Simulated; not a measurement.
# (CH2)6 chain with thiolate ends, between Au (111) faces with pyramids

Aim: how well does this molecule conduct, and through which levels?

The experiment to be reproduced. Published conductances of hexanedithiol on gold spread over two decades, from 2 × 10⁻⁵ to 2 × 10⁻³ G0 (as collected in arXiv:0802.0629).

Calculated with an electronic-structure code; DFT PBE, plane waves, PAW; relaxation of a junction, electrodes held but for their tips, in the first sound run; inputs show where later runs differ.

**1. Set-up**

The cell holds 82 atoms: 62 Au, 2 S, 6 C and 12 H. Cell: a = 8.825 Å, b = 8.825 Å, c = 33.184 Å, α = 90.0°, β = 90.0°, γ = 60.0°. Electrodes: Au (111) 3x3 face with a four-atom pyramid; the apex atoms were set 11.904 Å apart; the free molecule is SCCCCCCS. Regions: lower lead, 31 atoms (31 Au); bridge, 20 atoms (2 S, 6 C and 12 H); upper lead, 31 atoms (31 Au). The structure is stacked along c, and the current runs across the ab planes.

**2. Relaxing the junction**

The bridge and the electrodes' tips relax, while 54 atoms stay at the lead's spacing, so that the ends still repeat as a lead.

File input.yaml:

```yaml
crystal:
  lattice:
    - [8.8246926292, 0.0, 0.0]
    - [4.4123463146, 7.6424079975, 0.0]
    - [0.0, 0.0, 33.1838060579]
  atoms:
    - { symbol: Au, position: [0.722222222, 0.722222222, 0.0] }
    - { symbol: Au, position: [0.722222222, 0.055555556, 0.0] }
    - { symbol: Au, position: [0.722222222, 0.388888889, 0.0] }
    - { symbol: Au, position: [0.055555556, 0.722222222, 0.0] }
    - { symbol: Au, position: [0.055555556, 0.055555556, 0.0] }
    - { symbol: Au, position: [0.055555556, 0.388888889, 0.0] }
    - { symbol: Au, position: [0.388888889, 0.722222222, 0.0] }
    - { symbol: Au, position: [0.388888889, 0.055555556, 0.0] }
    - { symbol: Au, position: [0.388888889, 0.388888889, 0.0] }
    - { symbol: Au, position: [0.833333333, 0.833333333, 0.072377988] }
    - { symbol: Au, position: [0.833333333, 0.166666667, 0.072377988] }
    - { symbol: Au, position: [0.833333333, 0.5, 0.072377988] }
    - { symbol: Au, position: [0.166666667, 0.833333333, 0.072377988] }
    - { symbol: Au, position: [0.166666667, 0.166666667, 0.072377988] }
    - { symbol: Au, position: [0.166666667, 0.5, 0.072377988] }
    - { symbol: Au, position: [0.5, 0.833333333, 0.072377988] }
    - { symbol: Au, position: [0.5, 0.166666667, 0.072377988] }
    - { symbol: Au, position: [0.5, 0.5, 0.072377988] }
    - { symbol: Au, position: [0.944444444, 0.944444444, 0.144755976] }
    - { symbol: Au, position: [0.944444444, 0.277777778, 0.144755976] }
    - { symbol: Au, position: [0.944444444, 0.611111111, 0.144755976] }
    - { symbol: Au, position: [0.277777778, 0.944444444, 0.144755976] }
    - { symbol: Au, position: [0.277777778, 0.277777778, 0.144755976] }
    - { symbol: Au, position: [0.277777778, 0.611111111, 0.144755976] }
    - { symbol: Au, position: [0.611111111, 0.944444444, 0.144755976] }
    - { symbol: Au, position: [0.611111111, 0.277777778, 0.144755976] }
    - { symbol: Au, position: [0.611111111, 0.611111111, 0.144755976] }
    - { symbol: Au, position: [0.388888889, 0.388888889, 0.217133964] }
    - { symbol: Au, position: [0.722222222, 0.388888889, 0.217133964] }
    - { symbol: Au, position: [0.388888889, 0.722222222, 0.217133964] }
    - { symbol: Au, position: [0.5, 0.5, 0.284445493] }
    - { symbol: S, position: [0.480604204, 0.435109788, 0.351515235] }
    - { symbol: C, position: [0.42534443, 0.6479779, 0.371725233] }
    - { symbol: C, position: [0.400003037, 0.658883768, 0.417434394] }
    - { symbol: C, position: [0.56982926, 0.546262915, 0.440902013] }
    - { symbol: C, position: [0.549217822, 0.577175214, 0.486541827] }
    - { symbol: C, position: [0.433016933, 0.514158773, 0.506065049] }
    - { symbol: C, position: [0.413088532, 0.542912519, 0.551644209] }
    - { symbol: S, position: [0.613788594, 0.403172846, 0.579049954] }
    - { symbol: H, position: [0.528056122, 0.677006043, 0.363245483] }
    - { symbol: H, position: [0.303982258, 0.745627074, 0.357208815] }
    - { symbol: H, position: [0.346862596, 0.79598524, 0.426368858] }
    - { symbol: H, position: [0.30097713, 0.623809409, 0.425488983] }
    - { symbol: H, position: [0.669493736, 0.576696264, 0.430377543] }
    - { symbol: H, position: [0.620403507, 0.407051832, 0.434818528] }
    - { symbol: H, position: [0.496083473, 0.716696645, 0.492891146] }
    - { symbol: H, position: [0.680314232, 0.507992883, 0.499888391] }
    - { symbol: H, position: [0.301625996, 0.586426519, 0.492933871] }
    - { symbol: H, position: [0.483189436, 0.37566094, 0.498998284] }
    - { symbol: H, position: [0.369789487, 0.679541613, 0.559000683] }
    - { symbol: H, position: [0.313056834, 0.514370151, 0.562666669] }
    - { symbol: Au, position: [0.5, 0.5, 0.643176519] }
    - { symbol: Au, position: [0.611111111, 0.611111111, 0.710488048] }
    - { symbol: Au, position: [0.277777778, 0.611111111, 0.710488048] }
    - { symbol: Au, position: [0.611111111, 0.277777778, 0.710488048] }
    - { symbol: Au, position: [0.388888889, 0.388888889, 0.782866036] }
    - { symbol: Au, position: [0.388888889, 0.722222222, 0.782866036] }
    - { symbol: Au, position: [0.388888889, 0.055555556, 0.782866036] }
    - { symbol: Au, position: [0.722222222, 0.388888889, 0.782866036] }
    - { symbol: Au, position: [0.722222222, 0.722222222, 0.782866036] }
    - { symbol: Au, position: [0.722222222, 0.055555556, 0.782866036] }
    - { symbol: Au, position: [0.055555556, 0.388888889, 0.782866036] }
    - { symbol: Au, position: [0.055555556, 0.722222222, 0.782866036] }
    - { symbol: Au, position: [0.055555556, 0.055555556, 0.782866036] }
    - { symbol: Au, position: [0.5, 0.5, 0.855244024] }
    - { symbol: Au, position: [0.5, 0.833333333, 0.855244024] }
    - { symbol: Au, position: [0.5, 0.166666667, 0.855244024] }
    - { symbol: Au, position: [0.833333333, 0.5, 0.855244024] }
    - { symbol: Au, position: [0.833333333, 0.833333333, 0.855244024] }
    - { symbol: Au, position: [0.833333333, 0.166666667, 0.855244024] }
    - { symbol: Au, position: [0.166666667, 0.5, 0.855244024] }
    - { symbol: Au, position: [0.166666667, 0.833333333, 0.855244024] }
    - { symbol: Au, position: [0.166666667, 0.166666667, 0.855244024] }
    - { symbol: Au, position: [0.611111111, 0.611111111, 0.927622012] }
    - { symbol: Au, position: [0.611111111, 0.944444444, 0.927622012] }
    - { symbol: Au, position: [0.611111111, 0.277777778, 0.927622012] }
    - { symbol: Au, position: [0.944444444, 0.611111111, 0.927622012] }
    - { symbol: Au, position: [0.944444444, 0.944444444, 0.927622012] }
    - { symbol: Au, position: [0.944444444, 0.277777778, 0.927622012] }
    - { symbol: Au, position: [0.277777778, 0.611111111, 0.927622012] }
    - { symbol: Au, position: [0.277777778, 0.944444444, 0.927622012] }
    - { symbol: Au, position: [0.277777778, 0.277777778, 0.927622012] }
kpoints:
  mp_grid: { grid: [2, 2, 1] }
scf:
  occupations: { method: fermi_dirac, width: 0.1 }
hamiltonian:
  xc: pbe
relax:
  constraints:
    - { sites: [0, 1, 2, 3, 4, 5, 6, 7, 8, 9, 10, 11, 12, 13, 14, 15, 16, 17, 18, 19, 20, 21, 22, 23, 24, 25, 26, 55, 56, 57, 58, 59, 60, 61, 62, 63, 64, 65, 66, 67, 68, 69, 70, 71, 72, 73, 74, 75, 76, 77, 78, 79, 80, 81] }
  f_tol: 0.05
  max_steps: 35
```

The run is started by

```bash
dft run input.yaml --threads 16 --pin off --max-ram 32768MiB --backend cpu --events-out ev --progress --plain --runs-dir out
```

Numbers of over 12 decimals in the logs are rounded to 6 here.

Log:

```text
Engine: dft, aarch64-unknown-linux-gnu
Pseudopotentials: kind: paw
Pseudopotential: Au, paw, valence charge 19, recommended cutoff 420 eV (normal), Au.paw
Pseudopotential: S, paw, valence charge 6, recommended cutoff 420 eV (normal), S.paw
Pseudopotential: C, paw, valence charge 4, recommended cutoff 420 eV (normal), C.paw
Pseudopotential: H, paw, valence charge 1, recommended cutoff 420 eV (normal), H.paw
Functional definition: PBE
  parameter kappa = 0.804
  parameter beta = 0.066725
  exchange = pbe_x(kappa = kappa, mu = beta*pi^2/3)
  correlation = pbe_c(beta = beta)
Crystal: 82 atoms, lattice volume = 2237.979 Å³
Basis set: ecut = 420 eV, 43725 PW (Γ), exchange–correlation on 120×120×450 points (8 copies of the dense FFT grid, shifted against one another)
Bands: 736, of which v1, the nominal top of the filled ones, is band 613 counted from 1 (612 counted from 0)
Symmetry: 1 space group operations
Space group: P1 (ITA 1), of the structure as read, at distance tolerance 1.3e-4 Å
k-points: 4
Non-local potential: Au, projectors of the file, l = 0: 3, l = 1: 2, l = 2: 2, l = 3: 1
Non-local potential: S, projectors of the file, l = 0: 2, l = 1: 2, l = 2: 2
Non-local potential: C, projectors of the file, l = 0: 2, l = 1: 2, l = 2: 1
Non-local potential: H, projectors of the file, l = 0: 2, l = 1: 1
PAW form: soft (Blöchl's): semilocal exchange-correlation on the pseudo side does not see the compensation charge
PAW one-centre angular grid: Au, 590 points (default); XC on 64 Gauss nodes
PAW one-centre angular grid: S, 110 points (default); XC on 64 Gauss nodes
PAW one-centre angular grid: C, 110 points (default); XC on 64 Gauss nodes
PAW one-centre angular grid: H, 110 points (default); XC on 64 Gauss nodes
Initial density: superposition of atomic densities (neutral atoms: chi_scale 0, normalization atom), corrected by the library's trained network
Initial wavefunctions: pseudopotential atomic-orbital guess
Functional: x = pbe(κ = 0.804, μ = 0.219515), c = pbe(β = 0.066725)
SCF iter   1: F=—  HF=-818750.569656 eV  |F-HF|=—  |Δ(HF+E_count)|=         —  Δρ=4.42e-3  dr2=1.51e1  ethr=1.77e-3  ⟨swp⟩=6.0  Hψ=10694  notcnv=0  defer=243
preconditioner: auto → LDOS  [metal: Δε(μ)=0.002 eV  Ē_g=8.736 eV  σ=0.100 eV  W_gap=0.00  n_scr=578 (ndim 8)  ℏωp=21.2 eV  f_vac=0.404  D(μ)=35.67/eV (n_scr^D=190)  β→1.0]
SCF iter   2: F=—  HF=-818750.568780 eV  |F-HF|=—  |Δ(HF+E_count)|=   8.76e-4  Δρ=1.07e-2  dr2=2.69e1  ethr=1.23e-3  ⟨swp⟩=2.2  Hψ=3457  notcnv=0  defer=338
SCF iter   3: F=—  HF=-818750.003675 eV  |F-HF|=—  |Δ(HF+E_count)|=   5.65e-1  Δρ=1.73e-3  dr2=2.37e-1  ethr=1.23e-3  ⟨swp⟩=1.5  Hψ=2802  notcnv=0  defer=334
SCF iter   4: F=—  HF=-818749.984902 eV  |F-HF|=—  |Δ(HF+E_count)|=   1.88e-2  Δρ=8.39e-4  dr2=4.32e-2  ethr=1.93e-5  ⟨swp⟩=2.2  Hψ=4302  notcnv=0  defer=342
SCF iter   5: F=—  HF=-818749.983088 eV  |F-HF|=—  |Δ(HF+E_count)|=   1.81e-3  Δρ=7.25e-4  dr2=8.80e-2  ethr=3.52e-6  ⟨swp⟩=2.0  Hψ=4519  notcnv=0  defer=332
SCF iter   6: F=—  HF=-818749.980347 eV  |F-HF|=—  |Δ(HF+E_count)|=   2.74e-3  Δρ=4.08e-4  dr2=3.62e-2  ethr=3.52e-6  ⟨swp⟩=1.8  Hψ=2792  notcnv=0  defer=332
SCF iter   7: F=—  HF=-818749.979013 eV  |F-HF|=—  |Δ(HF+E_count)|=   1.33e-3  Δρ=1.43e-4  dr2=4.21e-3  ethr=2.95e-6  ⟨swp⟩=1.0  Hψ=2590  notcnv=0  defer=332
SCF iter   8: F=—  HF=-818749.978840 eV  |F-HF|=—  |Δ(HF+E_count)|=   1.73e-4  Δρ=3.87e-5  dr2=2.76e-4  ethr=3.43e-7  ⟨swp⟩=2.0  Hψ=3648  notcnv=0  defer=332
SCF iter   9: F=—  HF=-818749.978833 eV  |F-HF|=—  |Δ(HF+E_count)|=   7.39e-6  Δρ=2.24e-5  dr2=1.20e-4  ethr=2.25e-8  ⟨swp⟩=2.0  Hψ=3437  notcnv=0  defer=332
SCF iter  10: F=-818749.978800 eV  HF=-818749.978829 eV  |F-HF|=2.88e-5  |Δ(HF+E_count)|=   3.85e-6  Δρ=1.09e-5  dr2=2.98e-5  ethr=5.10e-9  ⟨swp⟩=2.0  Hψ=7198  notcnv=0
SCF 1 converged in 10 iterations: F = -818749.978800 eV  dr2 = 2.98e-5
  greatest PAW one-centre occupation: 1.000 electrons in one spin orbital (limit 2), on the Au atom at site 60 (counted from 0), in its partial waves of l = 0
relax step   1: F+E_penalty+E_count = -818749.97880001 eV  Δ(F+E_penalty+E_count) = +0.000e0 eV  max|allowed force component| = 7.249e-1 eV/Å  Δτ_max = 0.0000 Å  (10 SCF iters, dr2 threshold 6.25e-5 eV, accepted)
Initial density: handed on by an earlier stage of this run
Initial wavefunctions: those handed on with the density
iter 1 solved again at ethr=6.23e-5 eV; its pass at ethr=3.10e-3 eV (dr2=7.64e-1 eV) is discarded
SCF iter   1: F=—  HF=-818750.744249 eV  |F-HF|=—  |Δ(HF+E_count)|=         —  Δρ=5.43e-3  dr2=6.97e-1  ethr=6.23e-5  ⟨swp⟩=2.0  Hψ=10982  notcnv=0  defer=344
preconditioner: auto → LDOS  [metal: Δε(μ)=0.041 eV  Ē_g=8.996 eV  σ=0.100 eV  W_gap=0.10  n_scr=578 (ndim 8)  ℏωp=21.2 eV  f_vac=0.408  D(μ)=30.27/eV (n_scr^D=148)  β→1.0]
SCF iter   2: F=—  HF=-818750.732916 eV  |F-HF|=—  |Δ(HF+E_count)|=   1.13e-2  Δρ=3.17e-3  dr2=4.05e-1  ethr=5.69e-5  ⟨swp⟩=2.2  Hψ=5224  notcnv=0  defer=344
SCF iter   3: F=—  HF=-818750.630005 eV  |F-HF|=—  |Δ(HF+E_count)|=   1.03e-1  Δρ=8.55e-4  dr2=3.48e-2  ethr=3.30e-5  ⟨swp⟩=2.0  Hψ=4475  notcnv=0  defer=344
SCF iter   4: F=—  HF=-818750.622462 eV  |F-HF|=—  |Δ(HF+E_count)|=   7.54e-3  Δρ=2.20e-4  dr2=1.70e-3  ethr=2.84e-6  ⟨swp⟩=2.2  Hψ=4212  notcnv=0  defer=344
SCF iter   5: F=—  HF=-818750.622809 eV  |F-HF|=—  |Δ(HF+E_count)|=   3.46e-4  Δρ=4.94e-5  dr2=1.21e-4  ethr=1.38e-7  ⟨swp⟩=2.8  Hψ=4786  notcnv=0  defer=350
SCF iter   6: F=-818750.622805 eV  HF=-818750.622810 eV  |F-HF|=5.06e-6  |Δ(HF+E_count)|=   7.61e-7  Δρ=1.76e-5  dr2=1.05e-5  ethr=2.68e-9  ⟨swp⟩=3.0  Hψ=10592  notcnv=0
SCF 2 converged in 6 iterations: F = -818750.622805 eV  dr2 = 1.05e-5
relax step   2: F+E_penalty+E_count = -818750.62280460 eV  Δ(F+E_penalty+E_count) = -6.440e-1 eV  max|allowed force component| = 3.609e-1 eV/Å  Δτ_max = 0.1950 Å  (6 SCF iters, dr2 threshold 3.28e-5 eV, accepted)
SCF iter   1: F=—  HF=-818750.804386 eV  |F-HF|=—  |Δ(HF+E_count)|=         —  Δρ=5.41e-3  dr2=3.58e-1  ethr=2.85e-4  ⟨swp⟩=4.2  Hψ=7357  notcnv=0  defer=353
preconditioner: auto → LDOS  [metal: Δε(μ)=0.041 eV  Ē_g=9.010 eV  σ=0.100 eV  W_gap=0.10  n_scr=578 (ndim 8)  ℏωp=21.2 eV  f_vac=0.408  D(μ)=30.87/eV (n_scr^D=148)  β→1.0]
SCF iter   2: F=—  HF=-818750.780593 eV  |F-HF|=—  |Δ(HF+E_count)|=   2.38e-2  Δρ=2.28e-3  dr2=1.71e-1  ethr=2.92e-5  ⟨swp⟩=3.0  Hψ=5855  notcnv=0  defer=353
SCF iter   3: F=—  HF=-818750.735995 eV  |F-HF|=—  |Δ(HF+E_count)|=   4.46e-2  Δρ=8.63e-4  dr2=2.37e-2  ethr=1.40e-5  ⟨swp⟩=3.0  Hψ=5652  notcnv=0  defer=353
[...]
--- Forces (eV/Å), atoms counted from 1 ---
  atom   1  Au     0.02293537     0.01128235     0.01958469
  atom   2  Au    -0.00041637    -0.02672409     0.01358171
  atom   3  Au     0.01790007    -0.00933308     0.04505239
  atom   4  Au    -0.02230921     0.01036656     0.01881970
  atom   5  Au     0.00936999     0.00834792     0.02905623
  atom   6  Au    -0.00271547    -0.01059229     0.02804706
  atom   7  Au    -0.00035276     0.01805380     0.04324476
  atom   8  Au    -0.01015986     0.00535082     0.02241557
  atom   9  Au    -0.01715577    -0.00818656     0.04433031
  atom  10  Au    -0.00264342     0.00331441    -0.10923261
  atom  11  Au    -0.05082942     0.03113523    -0.16315749
  atom  12  Au    -0.05028745     0.02623140    -0.16065737
  atom  13  Au     0.00865055    -0.06227809    -0.16361578
  atom  14  Au     0.00642949     0.00033755     0.05282388
  atom  15  Au     0.05260196     0.02365418    -0.16597295
  atom  16  Au    -0.00577354    -0.05933478    -0.16577318
  atom  17  Au     0.04804533     0.03032982    -0.17272904
  atom  18  Au    -0.00189095     0.00381816    -0.26758892
  atom  19  Au    -0.05391178    -0.02693362     0.01137554
  atom  20  Au     0.17873939    -0.11251602     0.27014670
  atom  21  Au    -0.00295054     0.06466540     0.01143220
  atom  22  Au    -0.00044255     0.17167187     0.32751724
  atom  23  Au    -0.19598745    -0.12344358     0.27134481
  atom  24  Au    -0.53486782     0.33140305    -0.20420288
  atom  25  Au     0.05504117    -0.02933812     0.01267568
  atom  26  Au     0.01841728    -0.58693663    -0.09464628
  atom  27  Au     0.51724792     0.31209463    -0.15316910
  atom  28  Au     0.00046464     0.00047437    -0.00010359
  atom  29  Au     0.00138241    -0.00013073    -0.00089438
  atom  30  Au     0.00134886    -0.00032431    -0.00300557
  atom  31  Au    -0.00043038    -0.00410382     0.00344095
  atom  32  S      0.00026631     0.00298257    -0.00152639
  atom  33  C     -0.00277698    -0.00437159     0.00076526
  atom  34  C     -0.00004577    -0.00634037    -0.00299956
  atom  35  C     -0.00150799    -0.00398119    -0.01023559
  atom  36  C     -0.00046209     0.00164477     0.00238137
  atom  37  C      0.00795200    -0.00076550    -0.00753102
  atom  38  C      0.00482816    -0.00362803     0.01520450
  atom  39  S     -0.00679595    -0.00218137    -0.00695388
  atom  40  H     -0.00267116     0.00156452    -0.00029116
[...]
atom  71  Au     0.05859254    -0.02552312     0.16023571
  atom  72  Au     0.04992693    -0.03668812     0.15900809
  atom  73  Au     0.00084520    -0.00024197     0.10902821
  atom  74  Au     0.01840712     0.00888600    -0.04364392
  atom  75  Au     0.01042335    -0.00772358    -0.02669969
  atom  76  Au     0.00298165    -0.01863118    -0.04675758
  atom  77  Au    -0.00328964     0.01246216    -0.03065555
  atom  78  Au    -0.00821646    -0.00321614    -0.02259824
  atom  79  Au     0.02225150    -0.01401401    -0.01829473
  atom  80  Au    -0.01456379     0.01078160    -0.04261457
  atom  81  Au    -0.00129478     0.02425767    -0.01644342
  atom  82  Au    -0.02244209    -0.01318739    -0.01713812
  max |Σ_I F_I| component: 1.69e-4 eV/Å
--- Relaxed structure (7 steps of the walk, 6 accepted, 0 SCFs on fresh bases) ---
  F+E_penalty+E_count = -818750.75283869 eV   max|allowed force component| = 1.520e-2 eV/Å
  atoms:
    - { symbol: Au, position: [0.722222, 0.722222, 0.0] }
    - { symbol: Au, position: [0.722222, 0.055555556, 0.0] }
    - { symbol: Au, position: [0.722222, 0.388889, 0.0] }
    - { symbol: Au, position: [0.055556, 0.722222, 0.0] }
    - { symbol: Au, position: [0.055556, 0.055555556, 0.0] }
    - { symbol: Au, position: [0.055556, 0.388889, 0.0] }
    - { symbol: Au, position: [0.388889, 0.722222, 0.0] }
    - { symbol: Au, position: [0.388888889, 0.055555556, 0.0] }
    - { symbol: Au, position: [0.388888889, 0.388889, 0.0] }
    - { symbol: Au, position: [0.833333, 0.833333, 0.072377988] }
    - { symbol: Au, position: [0.833333, 0.166667, 0.072377988] }
    - { symbol: Au, position: [0.833333, 0.5, 0.072377988] }
    - { symbol: Au, position: [0.166666667, 0.833333, 0.072377988] }
    - { symbol: Au, position: [0.166666667, 0.166667, 0.072377988] }
    - { symbol: Au, position: [0.166666667, 0.5, 0.072377988] }
    - { symbol: Au, position: [0.500000, 0.833333, 0.072377988] }
    - { symbol: Au, position: [0.5, 0.166667, 0.072377988] }
    - { symbol: Au, position: [0.5, 0.5, 0.072377988] }
    - { symbol: Au, position: [0.944444, 0.944444, 0.144755976] }
    - { symbol: Au, position: [0.944444, 0.277778, 0.144755976] }
    - { symbol: Au, position: [0.944444, 0.611111, 0.144755976] }
    - { symbol: Au, position: [0.277778, 0.944444, 0.144755976] }
    - { symbol: Au, position: [0.277777778, 0.277778, 0.144755976] }
    - { symbol: Au, position: [0.277777778, 0.611111, 0.144755976] }
    - { symbol: Au, position: [0.611111111, 0.944444, 0.144755976] }
    - { symbol: Au, position: [0.611111111, 0.277778, 0.144755976] }
    - { symbol: Au, position: [0.611111111, 0.611111, 0.144755976] }
    - { symbol: Au, position: [0.386548, 0.390831, 0.211616] }
    - { symbol: Au, position: [0.722281, 0.391138, 0.211990] }
    - { symbol: Au, position: [0.390339, 0.717540, 0.212113] }
    - { symbol: Au, position: [0.505836, 0.489941, 0.277297] }
    - { symbol: S, position: [0.503799, 0.449339, 0.345333] }
    - { symbol: C, position: [0.440169, 0.658903, 0.370699] }
    - { symbol: C, position: [0.404893, 0.652607, 0.415840] }
    - { symbol: C, position: [0.567308, 0.538736, 0.441683] }
    - { symbol: C, position: [0.541109, 0.575394, 0.487259] }
    - { symbol: C, position: [0.420289, 0.521312, 0.508081] }
    - { symbol: C, position: [0.385465, 0.570920, 0.552881] }
    - { symbol: S, position: [0.583851, 0.440078, 0.583505] }
    - { symbol: H, position: [0.545400, 0.689517, 0.366346] }
    - { symbol: H, position: [0.321881, 0.761053, 0.355903] }
    - { symbol: H, position: [0.343588, 0.788942, 0.426693] }
    - { symbol: H, position: [0.305975, 0.612460, 0.419548] }
    - { symbol: H, position: [0.673207, 0.561951, 0.431752] }
    - { symbol: H, position: [0.614552, 0.399201, 0.435836] }
    - { symbol: H, position: [0.489626, 0.716434, 0.492389] }
    - { symbol: H, position: [0.669930, 0.507769, 0.502090] }
    - { symbol: H, position: [0.291521, 0.584538, 0.493101] }
    - { symbol: H, position: [0.474065, 0.379231, 0.504801] }
    - { symbol: H, position: [0.342486, 0.710066, 0.557185] }
    - { symbol: H, position: [0.282511, 0.547093, 0.564212] }
    - { symbol: Au, position: [0.515355, 0.493406, 0.650377] }
    - { symbol: Au, position: [0.608789, 0.615076, 0.715803] }
    - { symbol: Au, position: [0.284758, 0.607299, 0.715211] }
    - { symbol: Au, position: [0.609152, 0.276396, 0.716088] }
    - { symbol: Au, position: [0.388888889, 0.388889, 0.782866036] }
    - { symbol: Au, position: [0.388889, 0.722222, 0.782866036] }
    - { symbol: Au, position: [0.388888889, 0.055555556, 0.782866036] }
    - { symbol: Au, position: [0.722222, 0.388889, 0.782866036] }
    - { symbol: Au, position: [0.722222, 0.722222, 0.782866036] }
[...]
- { symbol: Au, position: [0.166666667, 0.5, 0.855244024] }
    - { symbol: Au, position: [0.166666667, 0.833333, 0.855244024] }
    - { symbol: Au, position: [0.166666667, 0.166667, 0.855244024] }
    - { symbol: Au, position: [0.611111111, 0.611111, 0.927622012] }
    - { symbol: Au, position: [0.611111111, 0.944444, 0.927622012] }
    - { symbol: Au, position: [0.611111111, 0.277778, 0.927622012] }
    - { symbol: Au, position: [0.944444, 0.611111, 0.927622012] }
    - { symbol: Au, position: [0.944444, 0.944444, 0.927622012] }
    - { symbol: Au, position: [0.944444, 0.277778, 0.927622012] }
    - { symbol: Au, position: [0.277777778, 0.611111, 0.927622012] }
    - { symbol: Au, position: [0.277778, 0.944444, 0.927622012] }
    - { symbol: Au, position: [0.277777778, 0.277778, 0.927622012] }
[key lines of the parts left out:]
SCF converged after 7 iterations
Free energy (F): -818750.752839 eV
Fermi energy:    7.534320 eV
```

The job ended after 9.3 min (16 threads of Arm Neoverse N1, shared host; peak memory 21 GiB).

(Part 1 of 3 ends here.)

[Logs are printed without paths, hosts, clocks, repeated set-up lines and the standing remarks that a program may print on its own settings, such as how far it seeks lower states.]

[Hosts, paths, dates, database ids (printed as entryN), source tags and the programs' standing remarks are cut or masked in the printed files.]
